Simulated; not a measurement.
# CaWO4 (I4_1/a): the host for defect calculations, part 2 of 3

Aim: the runs on the perfect crystal CaWO4 (I4_1/a) that a defect calculation needs first.

Plane-wave PAW DFT, r2SCAN; relaxation of the host's cell and atoms (the session's first sound run).

So far: The starting structure; Host cell relaxation; Primitive cell on a dense mesh; Self-consistent run.

## 5. Defect free supercell relaxed from its symmetric sites

This cell, the one that will hold the defects, is built from the relaxed host. Its coarser k-points can move the atoms a little, so it is relaxed from the symmetric sites, as the reference for the test of stability.

This step: plane-wave PAW DFT, r2SCAN; relaxation of the defect-free supercell from its symmetric sites.

pristine.symmetric/input.yaml reads:

```yaml
crystal:
  lattice:
    - [5.2431229901, 5.2431229901, 0.0]
    - [-5.2431229901, 5.2431229901, 0.0]
    - [0.0, 0.0, 11.3422882984]
  atoms:
    - { symbol: Ca, position: [0.25, 0.25, 0.75] }
    - { symbol: Ca, position: [0.25, 0.75, 0.25] }
    - { symbol: Ca, position: [0.75, 0.25, 0.25] }
    - { symbol: Ca, position: [0.75, 0.75, 0.75] }
    - { symbol: Ca, position: [0.0, 0.0, 0.5] }
    - { symbol: Ca, position: [0.0, 0.5, 0.0] }
    - { symbol: Ca, position: [0.5, 0.0, 0.0] }
    - { symbol: Ca, position: [0.5, 0.5, 0.5] }
    - { symbol: W, position: [0.25, 0.25, 0.25] }
    - { symbol: W, position: [0.25, 0.75, 0.75] }
    - { symbol: W, position: [0.75, 0.25, 0.75] }
    - { symbol: W, position: [0.75, 0.75, 0.25] }
    - { symbol: W, position: [0.0, 0.0, 0.0] }
    - { symbol: W, position: [0.0, 0.5, 0.5] }
    - { symbol: W, position: [0.5, 0.0, 0.5] }
    - { symbol: W, position: [0.5, 0.5, 0.0] }
    - { symbol: O, position: [0.0439050063, 0.1973995701, 0.9140203081] }
    - { symbol: O, position: [0.0439050063, 0.6973995701, 0.4140203081] }
    - { symbol: O, position: [0.5439050063, 0.1973995701, 0.4140203081] }
    - { symbol: O, position: [0.5439050063, 0.6973995701, 0.9140203081] }
    - { symbol: O, position: [0.4560949937, 0.3026004299, 0.9140203081] }
    - { symbol: O, position: [0.4560949937, 0.8026004299, 0.4140203081] }
    - { symbol: O, position: [0.9560949937, 0.3026004299, 0.4140203081] }
    - { symbol: O, position: [0.9560949937, 0.8026004299, 0.9140203081] }
    - { symbol: O, position: [0.2060949937, 0.0526004299, 0.3359796919] }
    - { symbol: O, position: [0.2060949937, 0.5526004299, 0.8359796919] }
    - { symbol: O, position: [0.7060949937, 0.0526004299, 0.8359796919] }
    - { symbol: O, position: [0.7060949937, 0.5526004299, 0.3359796919] }
    - { symbol: O, position: [0.2939050063, 0.4473995701, 0.3359796919] }
    - { symbol: O, position: [0.2939050063, 0.9473995701, 0.8359796919] }
    - { symbol: O, position: [0.7939050063, 0.4473995701, 0.8359796919] }
    - { symbol: O, position: [0.7939050063, 0.9473995701, 0.3359796919] }
    - { symbol: O, position: [0.0526004299, 0.2939050063, 0.1640203081] }
    - { symbol: O, position: [0.0526004299, 0.7939050063, 0.6640203081] }
    - { symbol: O, position: [0.5526004299, 0.2939050063, 0.6640203081] }
    - { symbol: O, position: [0.5526004299, 0.7939050063, 0.1640203081] }
    - { symbol: O, position: [0.4473995701, 0.2060949937, 0.1640203081] }
    - { symbol: O, position: [0.4473995701, 0.7060949937, 0.6640203081] }
    - { symbol: O, position: [0.9473995701, 0.2060949937, 0.6640203081] }
    - { symbol: O, position: [0.9473995701, 0.7060949937, 0.1640203081] }
    - { symbol: O, position: [0.1973995701, 0.4560949937, 0.5859796919] }
    - { symbol: O, position: [0.1973995701, 0.9560949937, 0.0859796919] }
    - { symbol: O, position: [0.6973995701, 0.4560949937, 0.0859796919] }
    - { symbol: O, position: [0.6973995701, 0.9560949937, 0.5859796919] }
    - { symbol: O, position: [0.3026004299, 0.0439050063, 0.5859796919] }
    - { symbol: O, position: [0.3026004299, 0.5439050063, 0.0859796919] }
    - { symbol: O, position: [0.8026004299, 0.0439050063, 0.0859796919] }
    - { symbol: O, position: [0.8026004299, 0.5439050063, 0.5859796919] }
basis:
  ecutwfc: 500
  xc_grid: 2
hamiltonian:
  xc: r2scan
kpoints:
  mp_grid: { grid: [1, 1, 1] }
scf:
  occupations: { method: fermi_dirac, width: 0.01 }
  max_iter: 80
output:
  forces: true
relax:
  f_tol: 0.01
  max_steps: 60
  escape_saddle: false
checkpoint:
  write: "../pristine.symmetric.run"
  compress: false
  write_wavefunctions: false
  write_every: 100000
```

Command:

```bash
> dft run input.yaml --threads 4 --pin off --max-ram 7536MiB --backend cpu --events-out ev --progress --plain --runs-dir out
```

Numbers of over 12 decimals in the logs are rounded to 6 here.

What it wrote:

```text
[...]
Crystal: 48 atoms, lattice volume = 623.607 Å³
Basis set: ecut = 500 eV, 15865 PW (Γ), exchange–correlation on 120×120×180 points (8 copies of the dense FFT grid, shifted against one another)
Bands: 240, of which v1, the nominal top of the filled ones, is band 192 counted from 1 (191 counted from 0)
Symmetry: 32 space group operations
[...]
k-points: 1
[...]
SCF iter   1: F=—  HF=-115999.981387 eV  |F-HF|=—  |Δ(HF+E_count)|=         —  Δρ=1.04e-2  dr2=8.40e-1  dr2_τ=3.22e0  ethr=1.77e-3  ⟨swp⟩=6.0  Hψ=1016  notcnv=0  defer=16
[...]
SCF iter   6: F=-116000.629994 eV  HF=-116000.629993 eV  |F-HF|=8.60e-7  |Δ(HF+E_count)|=   5.07e-7  Δρ=1.61e-5  dr2=1.35e-6  dr2_τ=2.40e-7  ethr=6.51e-10  ⟨swp⟩=3.0  Hψ=839  notcnv=0
SCF 1 converged in 6 iterations: F = -116000.629994 eV  dr2 = 1.35e-6
[...]
relax step   1: F+E_penalty+E_count = -116000.62999384 eV  Δ(F+E_penalty+E_count) = +0.000e0 eV  max|allowed force component| = 2.408e-2 eV/Å  Δτ_max = 0.0000 Å  (6 SCF iters, dr2 threshold 2.50e-6 eV, accepted)
[...]
relax step   2: F+E_penalty+E_count = -116000.63165877 eV  Δ(F+E_penalty+E_count) = -1.665e-3 eV  max|allowed force component| = 3.064e-2 eV/Å  Δτ_max = 0.0117 Å  (9 SCF iters, accepted)
SCF iter   1: F=—  HF=-116000.630089 eV  |F-HF|=—  |Δ(HF+E_count)|=         —  Δρ=3.64e-4  dr2=6.00e-4  dr2_τ=2.42e-2  ethr=1.64e-6  ⟨swp⟩=3.0  Hψ=403  notcnv=0  defer=23
[...]
SCF iter   7: F=-116000.633004 eV  HF=-116000.633004 eV  |F-HF|=2.33e-8  |Δ(HF+E_count)|=   4.06e-8  Δρ=4.01e-6  dr2=5.89e-8  dr2_τ=4.21e-9  ethr=2.60e-11  ⟨swp⟩=4.0  Hψ=604  notcnv=0
SCF 3 converged in 7 iterations: F = -116000.633004 eV  dr2 = 5.89e-8
relax step   3: F+E_penalty+E_count = -116000.63300408 eV  Δ(F+E_penalty+E_count) = -1.345e-3 eV  max|allowed force component| = 3.744e-3 eV/Å  Δτ_max = 0.0043 Å  (7 SCF iters, accepted)
[...]
SCF iter   2: F=-116000.633004 eV  HF=-116000.633004 eV  |F-HF|=5.57e-9  |Δ(HF+E_count)|=   4.98e-9  Δρ=1.95e-6  dr2=1.36e-8  dr2_τ=8.00e-10  ethr=1.53e-11  ⟨swp⟩=3.0  Hψ=532  notcnv=0
SCF 4 converged in 2 iterations: F = -116000.633004 eV  dr2 = 1.36e-8
SCF converged after 2 iterations
Free energy (F): -116000.633004 eV
[...]
Internal energy: -116000.633004 eV  (E = F + TS)
E sigma→0 (E₀):  -116000.633004 eV
Fermi energy:    9.233699 eV
[...]
--- Forces (eV/Å), atoms counted from 1 ---
  atom   1  Ca     0.00000000     0.00000000    -0.00000000
  atom   2  Ca    -0.00000000    -0.00000000     0.00000000
  atom   3  Ca     0.00000000    -0.00000000     0.00000000
  atom   4  Ca     0.00000000    -0.00000000     0.00000000
  atom   5  Ca     0.00000000    -0.00000000    -0.00000000
  atom   6  Ca     0.00000000    -0.00000000     0.00000000
  atom   7  Ca     0.00000000    -0.00000000     0.00000000
  atom   8  Ca    -0.00000000    -0.00000000     0.00000000
  atom   9  W     -0.00000000    -0.00000000     0.00000000
  atom  10  W     -0.00000000    -0.00000000     0.00000000
  atom  11  W      0.00000000    -0.00000000    -0.00000000
  atom  12  W     -0.00000000    -0.00000000    -0.00000000
  atom  13  W     -0.00000000    -0.00000000    -0.00000000
  atom  14  W     -0.00000000    -0.00000000    -0.00000000
  atom  15  W     -0.00000000    -0.00000000     0.00000000
  atom  16  W     -0.00000000    -0.00000000    -0.00000000
  atom  17  O      0.00333293    -0.00374959    -0.00147305
  atom  18  O      0.00333293    -0.00374959    -0.00147305
  atom  19  O      0.00333293    -0.00374959    -0.00147305
  atom  20  O      0.00333293    -0.00374959    -0.00147305
  atom  21  O     -0.00333293     0.00374959    -0.00147305
  atom  22  O     -0.00333293     0.00374959    -0.00147305
  atom  23  O     -0.00333293     0.00374959    -0.00147305
  atom  24  O     -0.00333293     0.00374959    -0.00147305
  atom  25  O     -0.00333293     0.00374959     0.00147305
  atom  26  O     -0.00333293     0.00374959     0.00147305
  atom  27  O     -0.00333293     0.00374959     0.00147305
  atom  28  O     -0.00333293     0.00374959     0.00147305
  atom  29  O      0.00333293    -0.00374959     0.00147305
  atom  30  O      0.00333293    -0.00374959     0.00147305
  atom  31  O      0.00333293    -0.00374959     0.00147305
  atom  32  O      0.00333293    -0.00374959     0.00147305
  atom  33  O      0.00374959     0.00333293    -0.00147305
  atom  34  O      0.00374959     0.00333293    -0.00147305
  atom  35  O      0.00374959     0.00333293    -0.00147305
  atom  36  O      0.00374959     0.00333293    -0.00147305
  atom  37  O     -0.00374959    -0.00333293    -0.00147305
  atom  38  O     -0.00374959    -0.00333293    -0.00147305
  atom  39  O     -0.00374959    -0.00333293    -0.00147305
  atom  40  O     -0.00374959    -0.00333293    -0.00147305
  atom  41  O     -0.00374959    -0.00333293     0.00147305
  atom  42  O     -0.00374959    -0.00333293     0.00147305
  atom  43  O     -0.00374959    -0.00333293     0.00147305
  atom  44  O     -0.00374959    -0.00333293     0.00147305
  atom  45  O      0.00374959     0.00333293     0.00147305
  atom  46  O      0.00374959     0.00333293     0.00147305
  atom  47  O      0.00374959     0.00333293     0.00147305
  atom  48  O      0.00374959     0.00333293     0.00147305
  max |Σ_I F_I| component: 3.69e-18 eV/Å
--- Relaxed structure (3 steps of the walk, 3 accepted, 0 SCFs on fresh bases) ---
  F+E_penalty+E_count = -116000.63300408 eV   max|allowed force component| = 3.744e-3 eV/Å
  atoms:
    - { symbol: Ca, position: [0.25, 0.25, 0.75] }
    - { symbol: Ca, position: [0.25, 0.75, 0.25] }
    - { symbol: Ca, position: [0.75, 0.25, 0.25] }
    - { symbol: Ca, position: [0.75, 0.75, 0.75] }
    - { symbol: Ca, position: [0, 0, 0.5] }
    - { symbol: Ca, position: [0.0, 0.5, 0] }
    - { symbol: Ca, position: [0.5, 0.0, 0] }
    - { symbol: Ca, position: [0.5, 0.5, 0.5] }
    - { symbol: W, position: [0.25, 0.25, 0.25] }
    - { symbol: W, position: [0.25, 0.75, 0.75] }
    - { symbol: W, position: [0.75, 0.25, 0.75] }
    - { symbol: W, position: [0.75, 0.75, 0.25] }
    - { symbol: W, position: [0, 0, 0] }
    - { symbol: W, position: [0.0, 0.5, 0.5] }
    - { symbol: W, position: [0.5, 0.0, 0.5] }
    - { symbol: W, position: [0.5, 0.5, 0] }
    - { symbol: O, position: [0.044886, 0.197202, 0.914150] }
    - { symbol: O, position: [0.044886, 0.697202, 0.414150] }
    - { symbol: O, position: [0.544886, 0.197202, 0.414150] }
    - { symbol: O, position: [0.544886, 0.697202, 0.914150] }
    - { symbol: O, position: [0.455114, 0.302798, 0.914150] }
    - { symbol: O, position: [0.455114, 0.802798, 0.414150] }
    - { symbol: O, position: [0.955114, 0.302798, 0.414150] }
    - { symbol: O, position: [0.955114, 0.802798, 0.914150] }
    - { symbol: O, position: [0.205114, 0.052798, 0.335850] }
    - { symbol: O, position: [0.205114, 0.552798, 0.835850] }
    - { symbol: O, position: [0.705114, 0.052798, 0.835850] }
    - { symbol: O, position: [0.705114, 0.552798, 0.335850] }
    - { symbol: O, position: [0.294886, 0.447202, 0.335850] }
    - { symbol: O, position: [0.294886, 0.947202, 0.835850] }
    - { symbol: O, position: [0.794886, 0.447202, 0.835850] }
    - { symbol: O, position: [0.794886, 0.947202, 0.335850] }
    - { symbol: O, position: [0.052798, 0.294886, 0.164150] }
    - { symbol: O, position: [0.052798, 0.794886, 0.664150] }
    - { symbol: O, position: [0.552798, 0.294886, 0.664150] }
    - { symbol: O, position: [0.552798, 0.794886, 0.164150] }
    - { symbol: O, position: [0.447202, 0.205114, 0.164150] }
    - { symbol: O, position: [0.447202, 0.705114, 0.664150] }
    - { symbol: O, position: [0.947202, 0.205114, 0.664150] }
    - { symbol: O, position: [0.947202, 0.705114, 0.164150] }
    - { symbol: O, position: [0.197202, 0.455114, 0.585850] }
    - { symbol: O, position: [0.197202, 0.955114, 0.085850] }
    - { symbol: O, position: [0.697202, 0.455114, 0.085850] }
    - { symbol: O, position: [0.697202, 0.955114, 0.585850] }
    - { symbol: O, position: [0.302798, 0.044886, 0.585850] }
    - { symbol: O, position: [0.302798, 0.544886, 0.085850] }
    - { symbol: O, position: [0.802798, 0.044886, 0.085850] }
    - { symbol: O, position: [0.802798, 0.544886, 0.585850] }
```

The job ended after 11 s (4 threads of Intel Xeon Platinum 8375C at 2.90GHz (Ice Lake), shared host; peak memory 1.1 GiB).

The steps of the relaxation:

```tsv
step	energy less that of the first step (eV)	largest force component (eV/Å)
1	0.0000	0.0241
2	-0.0017	0.0306
3	-0.0030	0.0037
```

Forces are held to the 32 operations that the run works with; a distortion that breaks them can't arise in this run.

(Continued in part 3 of 3.)

[Logs are printed without paths, hosts, clocks, repeated set-up lines and the standing remarks that a program may print on its own settings, such as how far it seeks lower states.]

[Hosts, paths, dates, database ids (printed as entryN), source tags and the programs' standing remarks are cut or masked in the printed files.]

[Runs of the host that timed out are not shown.]

[For some hosts the program warned that the k-mesh of the response run may be too coarse for force constants and the static dielectric constant; such warnings are not always shown.]
